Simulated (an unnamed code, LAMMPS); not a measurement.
## Ionic liquid triethylsulfonium Cl- at 400 K (115 atoms): a reference run and its variants

Density of this cell: 1.07 g/cm³. The cell holds 115 atoms: 30 C, 5 S, 75 H and 5 Cl. Cell: a = 10.614 Å, b = 10.614 Å, c = 10.614 Å, α = 90.0°, β = 90.0°, γ = 90.0°. 5 triethylsulfonium, 5 Cl- placed at random, at 1.07 g/cm³; overlaps pushed apart, then 10 ps at 700 K with Joung-Cheatham ions (J. Phys. Chem. B 112, 9020 (2008)); MMFF94 bonds, angles, torsions, charges and radii (Halgren, J. Comput. Chem. 17, 490 (1996)) in harmonic and 12-6 forms; charges of ions scaled by 0.8. Snapshot after 30 ps at 400 K and fixed volume.

Geometry: as built.

Reference run: Kohn-Sham DFT, PBE+D4, PAW (set soft_2), plane waves (unnamed code), cutoff 420 eV, Γ point, fermi-dirac smearing of 0.025 eV.

* r.m.s. force component: 0.9243 eV/Å
* pressure: 0.5378 GPa
* gap (highest filled to lowest empty level): 1.562 eV
* SCF cycles: 9
* time: 4.5 s on 4 threads of AMD EPYC 9R45, shared host

**Question.** The same geometry is run again with each of these changes. How far do the results move, and how long does each run take?
- dispersion D3(BJ)+ATM
- functional PBE0+D4
- k-mesh 2×2×2
- cutoff 600 eV
- functional revPBE+D4
- spin polarised
- basis.ecutwfc = "250 eV", scf.lower_state_search = "light" and total_charge = 1

Each row is set against the plane-wave reference (Kohn-Sham DFT, PBE+D4, PAW (set soft_2), plane waves; r.m.s. force component 0.924 eV/Å). Energies are set beside the reference only for runs with its functional, potentials and electron count. The program adds a Pulay correction for the finite basis to its stress, so pressure follows the cutoff otherwise than in a code without one. Times are for 4 threads of AMD EPYC 9R45, shared host. The reference's time includes ELF and grids, which some other runs skip.

| run | Δ force, r.m.s. (meV/Å) | share of r.m.s. force (%) | Δ energy (meV/atom) | Δ pressure (GPa) | Δ gap (eV) | cycles | time | host memory (GiB) |
| --- | --- | --- | --- | --- | --- | --- | --- | --- |
| reference | - | - | - | - | - | 9 | 4.5 s | 1.3 |
| dispersion D3(BJ)+ATM | 2.65 | 0.287 | - | -0.0496 | 0 | 9 | 4.2 s | 1.3 |
| functional PBE0+D4 | 147 | 15.9 | - | -1.73 | 2.16 | 16 | 39 s | 2.5 |
| k-mesh 2×2×2 | 4.34 | 0.470 | 0.149 | 0.0022 | -0.0417 | 9 | 23 s | 6.0 |
| cutoff 600 eV | 5.18 | 0.561 | -2.41 | -0.029 | -2.0e-4 | 9 | 6.5 s | 2.0 |
| functional revPBE+D4 | 53.4 | 5.78 | - | 0.0135 | -0.0172 | 9 | 4.3 s | 1.3 |
| spin polarised § | 0.022 | 0.0024 | 0 | 0 | 0 | 14 | 6.5 s | 1.8 |
| basis.ecutwfc = "250 eV", scf.lower_state_search = "light" and total_charge = 1 | 142 | 15.4 | - | - | - | 19 | 3.5 s | 0.82 |

§ No starting moments were typed, so this run doesn't test for magnetism.

Among the changes of functional, dispersion, potentials or spin set against this reference that can be judged, functional PBE0+D4 moves the forces most, by 147 meV/Å r.m.s. (16 %). Left aside, for changing more than the model or being in doubt: spin polarised (0.022 meV/Å). Among numerical settings the force difference runs from 4.3 meV/Å (k-mesh 2×2×2) to 5.2 meV/Å (cutoff 600 eV). The gap changes by +2.16 eV with PBE0 (besides, the parameters of the dispersion term change with the functional). 

[Hosts, paths, dates, database ids (printed as entryN), source tags and the programs' standing remarks are cut or masked in the printed files.]

[The MMFF94 radii named for the starting cell were scaled by 0.96; in molecules described by MMFF94, hydrogen bound to N, O or S took a small fixed 12-6 site in their place.]
